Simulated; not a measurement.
# Charge state −1 of Bi_Al in AlN (P6_3mc), part 2 of 3

How does the lattice of AlN (P6_3mc) respond to Bi_Al at charge −1, and which states lie at the filling edge? The model is a cell of 72 host atoms with 1 Al taken out and 1 Bi put in.

Plane-wave PAW DFT, r2SCAN and PBEsol; relaxation and single points of a defect supercell at fixed charge in a uniform background.

So far: The starting structure; Relaxing the atoms, r2SCAN.

## 3. Single point on the relaxed structure

Level of this step: plane-wave PAW DFT, r2SCAN; single point of a charged defect supercell on the structure relaxed with r2SCAN; PAW set soft_1.

The relaxed structure is kept and the sampling changed to a 2×2×2 shifted mesh. This run also reports how far each state near the gap is spread, and the spin density at the nuclei.

The sampling is now a 2×2×2 shifted mesh.

The input, qm1_M1.point/input.yaml:

```yaml
crystal:
  checkpoint: "../qm1_M1.relax.run"
  host: checkpoint
total_charge: -1
basis:
  ecutwfc: 500
  xc_grid: 2
hamiltonian:
  xc: r2scan
  pseudopotentials: { kind: paw, paw: { folder: soft_1 } }
kpoints:
  mp_grid: { grid: [2, 2, 2], shift: [0.5, 0.5, 0.5] }
magnetization:
  spin_polarized: true
  initial_magnetization: 1
  spin_locking: { lock_magnetization: hard }
scf:
  occupations: { method: fermi_dirac, width: 0.01 }
  max_iter: 100
output:
  forces: true
  eigenvalues: true
  charged_corrections:
    epsilon: [4.49, 4.49, 4.72]
    static_epsilon: [8.15, 8.15, 9.65]
    defect_position: [0.444444, 0.555556, 0.499602]
  eigenstates: { localisation: true }
  populations: true
  efg: {}
  band_densities: [{ bands: [v1, v1] }, { bands: [c1, c1] }]
  write_density: true
  write_potential: true
  volumetric_format: npy
  elf: true
checkpoint:
  read: "../qm1_M1.relax.run"
  write: "../qm1_M1.point.run"
  compress: false
  write_wavefunctions: false
  write_every: 100000
```

Launch:

```sh
dft run input.yaml --threads 4 --pin off --max-ram 7536MiB --backend cpu --events-out ev --progress --plain --runs-dir out
```

Numbers of over 12 decimals in the logs are rounded to 6 here.

What it wrote:

```text
[...]
crystal.checkpoint: the structure is that of <dir>, a `relax` run, at its step 12: its result, under r2scan at a charge of -1 e; 72 atoms read, 0 with a starting moment; crystal.structure_sha256 for this input is
Bi: output.efg is read without spin–orbit coupling, which moves field gradients at and beside such atoms by some per cent and up to a factor of two; PAW files take it under magnetization.noncollinear and magnetization.spin_orbit
[...]
Crystal: 72 atoms, lattice volume = 748.907 Å³
Basis set: ecut = 500 eV, 18913 PW (Γ), exchange–correlation on 144×144×150 points (8 copies of the dense FFT grid, shifted against one another)
Bands: 223, of which v1, the nominal top of the filled ones, is band 151 counted from 1 (150 counted from 0)
Symmetry: 1 space group operations
[...]
k-points: 4 of 8 (time reversal used)
[...]
Stability of the state it starts from, as read at its close in the collinear treatment: not read, because the mixer in use, unlike msr1, does not test its closes by its own steps (another_mixer); its run was given moments
Starting moments: Σ|m| = 1 μB on 72 of 72 sites; this step starts from the density that it was given
[...]
SCF iter  11: F=-45279.088304 eV  HF=-45279.088304 eV  |F-HF|=2.55e-10  |Δ(HF+E_count)|=   1.32e-9  Δρ=3.37e-7 (↑3.37e-7 ↓3.02e-7)  dr2=2.15e-9  dr2_τ=1.76e-11  dr2_m=6.69e-11  M=1.000 μB ∫|m|=1.125 μB  ethr=2.59e-12  ⟨swp⟩=6.0  Hψ=7002  notcnv=0
SCF 1 converged in 11 iterations: F = -45279.088304 eV  dr2 = 2.15e-9
[...]
this state was not tested for a lower state beside it, because the mixer in use, unlike msr1, does not test its closes by its own steps (another_mixer; see scf.mixing.algorithm and scf.lower_state_search)
SCF converged after 11 iterations
Magnetization: 1.0000 μB (151.0000 up, 150.0000 down)
Absolute magnetization: 1.1338 μB (∫|ρ↑−ρ↓|, with the PAW one-centre terms)
[...]
Per-site moments (μB) at R_I (Å): [(0.000311674, 0.772374), (0.00316093, 0.773309), (0.014054, 0.773712), [... 69 left out ...]
Free energy (F): -45279.088304 eV
[...]
Internal energy: -45279.088304 eV  (E = F + TS)
E sigma→0 (E₀):  -45279.088304 eV
Fermi energy:    11.341844 (↑ 11.382789, ↓ 10.495748) eV
[...]
--- Forces (eV/Å), atoms counted from 1 ---
  atom   1  Al     0.02083759    -0.01674627    -0.01259565
  atom   2  Al    -0.03125756    -0.00103400    -0.04164876
  [... 7 atoms left out ...]
  atom  10  Al    -0.00987384     0.02128703    -0.01361766
  atom  11  N      0.08512493    -0.00037883     0.07236050
  [... 14 atoms left out ...]
  atom  26  Al    -0.05856345     0.03527518     0.00589383
  [... 7 atoms left out ...]
  atom  34  Bi    -0.20718167    -0.13860488    -0.02490921
  atom  35  N      0.08985904     0.04048975    -0.01271806
  [... 4 atoms left out ...]
  atom  40  N     -0.03596694     0.04648317     0.03987552
  [... 1 atom left out ...]
  atom  42  Al     0.00037062    -0.01648042    -0.01675346
  atom  43  N      0.10667840     0.04550330     0.01568052
  [... 22 atoms left out ...]
  atom  66  Al    -0.06389549     0.11944084    -0.09907565
  [... 6 atoms left out ...]
  max |Σ_I F_I| component: 2.51e-2 eV/Å
--- PAW observables at the nuclei: V_zz in 10²¹ V/m², potentials from the cell's mean, atoms counted from 1 ---
  [... 2 lines on atoms farther from the defect left out ...]
  atom   2  Al V_zz =    +0.989567   η = 0.9549   by run symmetry: allowed
            electrostatic potential = -1231.429586 V   contact ρ = 10108.101703 e/Å³   contact ρ_s (e/Å³): all electrons -0.035767, valence -0.033260
  [... 14 lines on atoms farther from the defect left out ...]
  atom  10  Al V_zz =    +1.260499   η = 0.5088   by run symmetry: allowed
[...]
atom  11  N  V_zz =    +1.860163   η = 0.4399   by run symmetry: allowed
[...]
atom  26  Al V_zz =    +1.046675   η = 0.9134   by run symmetry: allowed
[...]
atom  34  Bi V_zz =   -87.038522   η = 0.1234   by run symmetry: allowed
[...]
atom  35  N  V_zz =    +1.866022   η = 0.5466   by run symmetry: allowed
[...]
atom  40  N  V_zz =    -1.244599   η = 0.6251   by run symmetry: allowed
[...]
atom  42  Al V_zz =    +1.545278   η = 0.8866   by run symmetry: allowed
[...]
atom  43  N  V_zz =    -0.720279   η = 0.9866   by run symmetry: allowed
[...]
atom  66  Al V_zz =    -1.470832   η = 0.9181   by run symmetry: allowed
[...]
F Makov-Payne    = n/a  (the rows are of the electrons' constant alone; dft place-levels tells what screens the charge)
[...]
--- Band table (eV; the first three rows and the last of 8) ---
[...]
[... further k-points left out ...]
--- Löwdin populations: 72 sites ---
  site symbol       q [e]    m [muB]
     0     Al      1.8679     0.0017
     1     Al      1.9208     0.0431
  [... 7 atoms left out ...]
     9     Al      1.8907     0.0058
    10      N      6.0443     0.0491
  [... 14 atoms left out ...]
    25     Al      1.9192     0.0423
  [... 7 atoms left out ...]
    33     Bi     13.9554     0.3979
    34      N      6.0412     0.0341
  [... 4 atoms left out ...]
    39      N      6.0911     0.0138
  [... 1 atom left out ...]
    41     Al      1.8905    -0.0049
    42      N      6.0819     0.1966
  [... 22 atoms left out ...]
    65     Al      1.8931    -0.0038
  [... 6 atoms left out ...]
  spilling = 0.008564 (of n_electrons = 301.000000)
--- Band densities, each state counted as filled ---
  window                                       electrons  max residual (eV)  cut levels
  bands: [v1, v1]                    1.000000 + 1.000000             3.9e-4           0
  bands: [c1, c1]                    1.000000 + 1.000000             4.1e-4           0
```

It took 3 min on 4 threads of Arm Neoverse V2, shared host; peak memory 4.7 GiB.

Under r2SCAN at a 2×2×2 shifted mesh the largest force component on this structure is 0.21 eV/Å, so it isn't at rest in these settings.

From eigenstates.tsv, first k-point; energies on the run's zero. The participation number counts the atoms that a state is spread over, of 72; bands count from 0.

```
spin  band  energy (eV)  occupation  participation  largest share on  share
down   144        6.920        1.00           29.0               N39   0.11
down   145        6.968        1.00           34.0               N47   0.08
down   146        7.033        1.00           24.6               N43   0.10
down   147        7.098        1.00           23.0               N43   0.12
down   148        7.224        1.00           23.3               N43   0.12
down   149        9.171        1.00            8.0               N40   0.22
down   150       11.818        0.00            9.1              Bi34   0.28
down   151       12.171        0.00            9.9              Bi34   0.27
down   152       13.037        0.00           11.8              Bi34   0.25
down   153       13.306        0.00           63.0              Al29   0.03
down   154       13.407        0.00           57.1              Al53   0.04
  up   145        6.938        1.00           33.4               N36   0.06
  up   146        6.997        1.00           29.3               N36   0.08
  up   147        7.048        1.00           26.6               N43   0.09
  up   148        7.168        1.00           27.4               N36   0.10
  up   149        8.970        1.00            7.9               N40   0.24
  up   150       10.829        1.00            8.0              Bi34   0.29
  up   151       11.983        0.00            9.4              Bi34   0.27
  up   152       12.893        0.00            9.5              Bi34   0.28
  up   153       13.253        0.00           59.9              Al29   0.04
  up   154       13.379        0.00           58.0              Al53   0.04
  up   155       13.469        0.00           63.8              Al18   0.03
```

Under r2SCAN at the first k-point of a 2×2×2 shifted mesh, the highest filled state is spin up, spread over 8 of 72 atoms, and the lowest empty one, 0.99 eV above it, is spin down, spread over 9 of 72 atoms.

Valence electrons by atom (Löwdin), nearest atoms first, with the excess over far atoms of the same element, which can also hold differences between inequivalent host sites (the log counts sites from 0):

```
atom  distance from the centre (Å)  electrons  excess
Bi34                          0.25     13.955       -
 N11                          2.18      6.044  -0.036
 N35                          2.22      6.041  -0.039
 N43                          2.22      6.082   0.001
 N40                          2.66      6.091   0.010
 Al2                          3.08      1.921   0.052
Al26                          3.11      1.919   0.050
Al66                          3.11      1.893   0.024
```

The largest moments in the atoms' spheres: N43 0.14, Bi34 0.07, N11 0.04, N35 0.03, N8 0.02, N32 0.02 μB.

Contact couplings A = (2/3) μ0 ge μB gN μN ρs / (2S h), for each element's most abundant magnetic isotope:

```
atom  isotope  distance from the centre (Å)  contact spin density (e/Å³)  A (MHz)
Bi34    209Bi                          0.25                        -16.4  -1773.3
 N43      14N                          2.22                         1.12     53.4
Al53     27Al                          5.34                        0.127     22.0
Al29     27Al                          5.33                        0.112     19.3
 N11      14N                          2.18                        0.289     13.8
  N8      14N                          3.66                        0.241     11.5
 N32      14N                          3.66                        0.223     10.7
Al66     27Al                          3.11                      -0.0607    -10.5
Al42     27Al                          3.12                      -0.0522     -9.0
  N3      14N                          3.65                        0.180      8.6
```

Spin density in the ac plane at fractional y = 0.556, through the centre, with atoms of Al and N and Bi within 0.45 Å of it.

Values in units of 1e-2 e/Å³, 13 rows by 16 columns, each cell a mean:
```
 0.0  0.0  0.0  0.0  0.0  0.0  0.0  0.0  0.0  0.0  0.0  0.0  0.0  0.0  0.0  0.0
 0.0  0.0  0.0  0.0  0.0  0.0 -0.1 -0.2 -0.1  0.0  0.0  0.0  0.0  0.0  0.0  0.0
 0.0  0.0  0.0  0.0  0.0  0.0 -0.1  0.0  0.0  0.0  0.0  0.0  0.0  0.0  0.0  0.0
 0.0  0.0  0.0  0.0  0.0  0.0 -0.1 -0.3 -0.1  0.0  0.0  0.0  0.0  0.0  0.0  0.0
 0.0  0.0  0.0  0.0  0.0 -0.2 -0.3 -0.3 -0.2 -0.1  0.0  0.0  0.1  0.0  0.0  0.0
 0.0  0.0  0.0  0.1  0.0 -0.4 -0.2  0.9 -0.3  0.3  0.3  0.1  0.0  0.0  0.0  0.0
 0.0  0.0  0.0  0.0  0.3  0.4  0.5  1.9  0.7  1.0  0.3  0.0  0.0  0.0  0.0  0.0
 0.0  0.1  0.4  0.1  0.0  0.4  0.5  0.5  0.7  0.3  0.0  0.3  0.3  0.0  0.0  0.0
 0.0  0.0  0.2  0.3  0.0  0.0  0.1  0.1  0.0  0.0  0.1  0.3  0.1  0.0  0.0  0.0
 0.0  0.2  0.1  0.0  0.0  0.0  0.0 -0.1  0.0  0.0  0.0  0.0  0.2  0.1  0.0  0.0
 0.0  0.3  0.4  0.0  0.0  0.0 -0.1 -0.1  0.0  0.0  0.0  0.1  0.3  0.1  0.0  0.0
 0.1  0.1  0.0  0.0  0.0  0.0  0.0  0.0  0.0  0.0  0.0  0.0  0.1  0.1  0.0  0.0
 0.0  0.0  0.0  0.0  0.0  0.0  0.0  0.0  0.0  0.0  0.0  0.0  0.0  0.0  0.0  0.0
```
Columns run along a (9.3 Å), rows up along c (10.0 Å). Atoms in or near the plane, at fractional coordinates: Al at (0.11, 0.50), N at (0.11, 0.19), Al at (0.11, 0.00), N at (0.11, 0.69), Bi at (0.44, 0.52), N at (0.45, 0.18), Al at (0.45, 0.98), N at (0.44, 0.77), Al at (0.78, 0.50), N at (0.78, 0.19), Al at (0.78, 0.00), N at (0.78, 0.69).

Valence density in the ac plane at fractional y = 0.556, through the centre, with atoms of Al and N and Bi within 0.45 Å of it. It is the smooth field of the valence electrons, not physical close to the nuclei.

Values in e/Å³, 13 rows by 16 columns, each cell a mean:
```
0.3 0.1 0.1 0.3 0.4 0.3 0.1 0.1 0.2 0.4 0.4 0.3 0.1 0.2 0.4 0.5
0.2 0.1 0.1 0.2 0.2 0.2 0.4 0.5 0.3 0.2 0.2 0.1 0.1 0.1 0.2 0.3
0.2 0.3 0.3 0.2 0.1 0.4 1.8 2.7 1.1 0.2 0.1 0.3 0.4 0.3 0.2 0.1
0.6 2.3 2.3 0.7 0.2 0.4 1.5 2.2 0.9 0.2 0.3 1.2 2.7 1.6 0.3 0.2
0.5 2.0 2.0 0.5 0.1 0.2 0.4 0.6 0.3 0.1 0.2 1.0 2.3 1.3 0.3 0.1
0.2 0.3 0.3 0.2 0.1 0.5 2.7 4.4 1.8 0.3 0.1 0.2 0.3 0.3 0.1 0.1
0.3 0.1 0.1 0.3 0.3 0.6 3.4 5.6 2.2 0.4 0.3 0.2 0.1 0.1 0.4 0.4
0.3 0.1 0.2 0.3 0.3 0.3 0.4 0.7 0.3 0.3 0.3 0.3 0.1 0.2 0.4 0.4
0.1 0.1 0.1 0.2 0.2 0.1 0.1 0.1 0.1 0.1 0.2 0.1 0.1 0.1 0.2 0.2
0.4 1.2 1.0 0.3 0.1 0.3 0.7 1.0 0.5 0.2 0.2 0.5 1.2 0.9 0.3 0.2
0.9 3.0 2.6 0.6 0.2 0.4 2.2 3.1 1.3 0.3 0.2 1.2 3.2 2.2 0.4 0.2
0.3 1.0 0.9 0.3 0.1 0.2 0.8 1.2 0.5 0.1 0.1 0.4 1.1 0.7 0.2 0.1
0.2 0.1 0.1 0.2 0.2 0.2 0.2 0.1 0.2 0.2 0.2 0.2 0.1 0.1 0.2 0.2
```
Columns run along a (9.3 Å), rows up along c (10.0 Å). Atoms in or near the plane, at fractional coordinates: Al at (0.11, 0.50), N at (0.11, 0.19), Al at (0.11, 0.00), N at (0.11, 0.69), Bi at (0.44, 0.52), N at (0.45, 0.18), Al at (0.45, 0.98), N at (0.44, 0.77), Al at (0.78, 0.50), N at (0.78, 0.19), Al at (0.78, 0.00), N at (0.78, 0.69).

ELF in the ac plane at fractional y = 0.556, through the centre, with atoms of Al and N and Bi within 0.45 Å of it. It is the smooth field of the valence electrons, not physical close to the nuclei.

Ten even steps from '_' (0.02) to '@' (0.85), each cell a mean:
```
%%::____..##%%%%%%**______::##%%%%%%++______++%%%%%%
##==____::**####**==______..++######++..__..++##%%%%
++::____..--++++--..--**++::::--++++--..__..--++****
::________..::....==##@@@@##--..::....______..::====
::--======--....==%%@@**##@@##--__..--======--......
**%%%%%%%%%%==..**@@%%::==@@@@==..++%%%%%%%%%%++..::
%%@@**++%%@@**::==%%@@##%%@@%%--::##@@##==%%@@##::--
%%@@++::##@@**..::==++++++++--..::##@@**::**@@##::--
**@@@@%%@@%%==__..::::::::::::__..++%%@@%%@@%%++....
--##@@@@%%++..__::====--==++==::__::**@@@@@@++::____
....::--::......--++--....--++--....::::--::..::::::
++________--==::::==::....::==::----..______::**####
%%::____..**##++------::::------++##++______++%%%%%%
##==____==##%%**==::--====--::==**##**::__..++##%%%%
++::____--++****==::........::++****==::__..--++****
::________::====::..________..--==--..______..::==--
::--====::........::--====--::......::--====--::....
##%%%%%%%%**::..--##%%%%%%%%**::..==##%%%%%%%%++..::
@@@@**++@@@@++..++@@@@**##@@@@==::##@@%%++##@@##::--
%%%%----%%@@++..++@@%%::==@@%%==::**@@##..++@@##::--
##@@@@%%@@##--..--##@@%%%%@@##::..==%%@@%%@@%%++..::
==%%@@@@##==..__..==%%@@@@##--____..++%%@@@@##::____
..::::::....::::....--++++--..::::::....::::....::::
==________==**##**--______..==**##**--__..__..++****
```
Columns run along a (9.3 Å), rows up along c (10.0 Å). Atoms in or near the plane, at fractional coordinates: Al at (0.11, 0.50), N at (0.11, 0.19), Al at (0.11, 0.00), N at (0.11, 0.69), Bi at (0.44, 0.52), N at (0.45, 0.18), Al at (0.45, 0.98), N at (0.44, 0.77), Al at (0.78, 0.50), N at (0.78, 0.19), Al at (0.78, 0.00), N at (0.78, 0.69).

## 4. Single point, PBEsol

PBEsol on the same structure is run to see how far the result rests on the functional, though not on the errors that semilocal functionals share; the sampling changes too, to one point at (¼, ¼, ¼), so differences hold both changes.

The sampling is now one point at (¼, ¼, ¼).

The input, qm1_M1.pbesol/input.yaml:

```yaml
crystal:
  checkpoint: "../qm1_M1.relax.run"
  host: checkpoint
total_charge: -1
basis:
  ecutwfc: 420
  xc_grid: 2
hamiltonian:
  xc: pbesol
  pseudopotentials: { kind: paw, paw: { folder: soft_1 }, xc_functional: pbe }
kpoints:
  mp_grid: { grid: [1, 1, 1], shift: [0.25, 0.25, 0.25] }
magnetization:
  spin_polarized: true
  initial_magnetization: 1
  spin_locking: { lock_magnetization: hard }
scf:
  occupations: { method: fermi_dirac, width: 0.01 }
  max_iter: 100
output:
  forces: true
  eigenvalues: true
  charged_corrections:
    epsilon: [4.49, 4.49, 4.72]
    static_epsilon: [8.15, 8.15, 9.65]
    defect_position: [0.444444, 0.555556, 0.499602]
checkpoint:
  write: "../qm1_M1.pbesol.run"
  compress: false
  write_wavefunctions: false
  write_every: 100000
```

What it wrote:

```text
[...]
Crystal: 72 atoms, lattice volume = 748.907 Å³
Basis set: ecut = 420 eV, 14685 PW (Γ), exchange–correlation on 128×128×144 points (8 copies of the dense FFT grid, shifted against one another)
Bands: 223, of which v1, the nominal top of the filled ones, is band 151 counted from 1 (150 counted from 0)
Symmetry: 1 space group operations
[...]
k-points: 1
[...]
Starting moments: Σ|m| = 1 μB on 72 of 72 sites
[...]
SCF iter   1: F=—  HF=-44364.573661 eV  |F-HF|=—  |Δ(HF+E_count)|=         —  Δρ=6.47e-2 (↑6.42e-2 ↓6.47e-2)  dr2=1.54e2  dr2_m=5.92e-2  M=1.000 μB ∫|m|=1.009 μB  β_m=0.30  ethr=3.10e-3  ⟨swp⟩=6.0  Hψ=1706  notcnv=0  defer=105
[...]
E sigma→0 (E₀):  -44317.253294 eV
Fermi energy:    11.056835 (↑ 11.205786, ↓ 10.195795) eV
[...]
--- Forces (eV/Å), atoms counted from 1 ---
  atom   1  Al    -0.00099567    -0.00879852    -0.00742656
  atom   2  Al    -0.02569891    -0.04683191     0.03029982
  [... 7 atoms left out ...]
  atom  10  Al     0.00478733     0.06171403     0.05298934
  atom  11  N      0.03039578    -0.03862089    -0.01121433
  [... 14 atoms left out ...]
  atom  26  Al     0.02046993    -0.05083533     0.03285335
  [... 7 atoms left out ...]
  atom  34  Bi     0.00439132     0.22200599     0.07941334
  atom  35  N     -0.03446566    -0.04276718    -0.01455089
  [... 4 atoms left out ...]
  atom  40  N      0.00482827    -0.00902427    -0.03335160
  [... 1 atom left out ...]
  atom  42  Al    -0.05854817    -0.04365898     0.06014330
  atom  43  N      0.00990011    -0.11752639     0.03888413
  [... 22 atoms left out ...]
  atom  66  Al     0.05139469    -0.06930195     0.06744443
  [... 6 atoms left out ...]
  max |Σ_I F_I| component: 6.91e-5 eV/Å
[...]
--- Band table (eV) ---
[...]
[key lines of the parts left out:]
SCF converged after 11 iterations
Magnetization: 1.0000 μB (151.0000 up, 150.0000 down)
Free energy (F): -44317.253294 eV
```

Elapsed: 23 s, on 4 threads; peak memory 2 GiB.

Under PBEsol at one point at (¼, ¼, ¼) the largest force component on this structure is 0.22 eV/Å, so it isn't at rest in these settings. Filled and empty levels lie 0.49 eV apart, against 1.00 eV under r2SCAN at the same k-points.

The largest moments in the atoms' spheres: N43 0.13, Bi34 0.06, N11 0.04, N35 0.02, N40 0.01, N8 0.01 μB.

[end of part 2 of 3]

[Logs are printed without paths, hosts, clocks, repeated set-up lines and the standing remarks that a program may print on its own settings, such as how far it seeks lower states.]

[Hosts, paths, dates, database ids (printed as entryN), source tags and the programs' standing remarks are cut or masked in the printed files.]

[A defect's name tells the site on which it was built; relaxed atoms can leave that site.]

[For some hosts the program warned that the k-mesh of the response run may be too coarse for force constants and the static dielectric constant; such warnings are not shown here.]
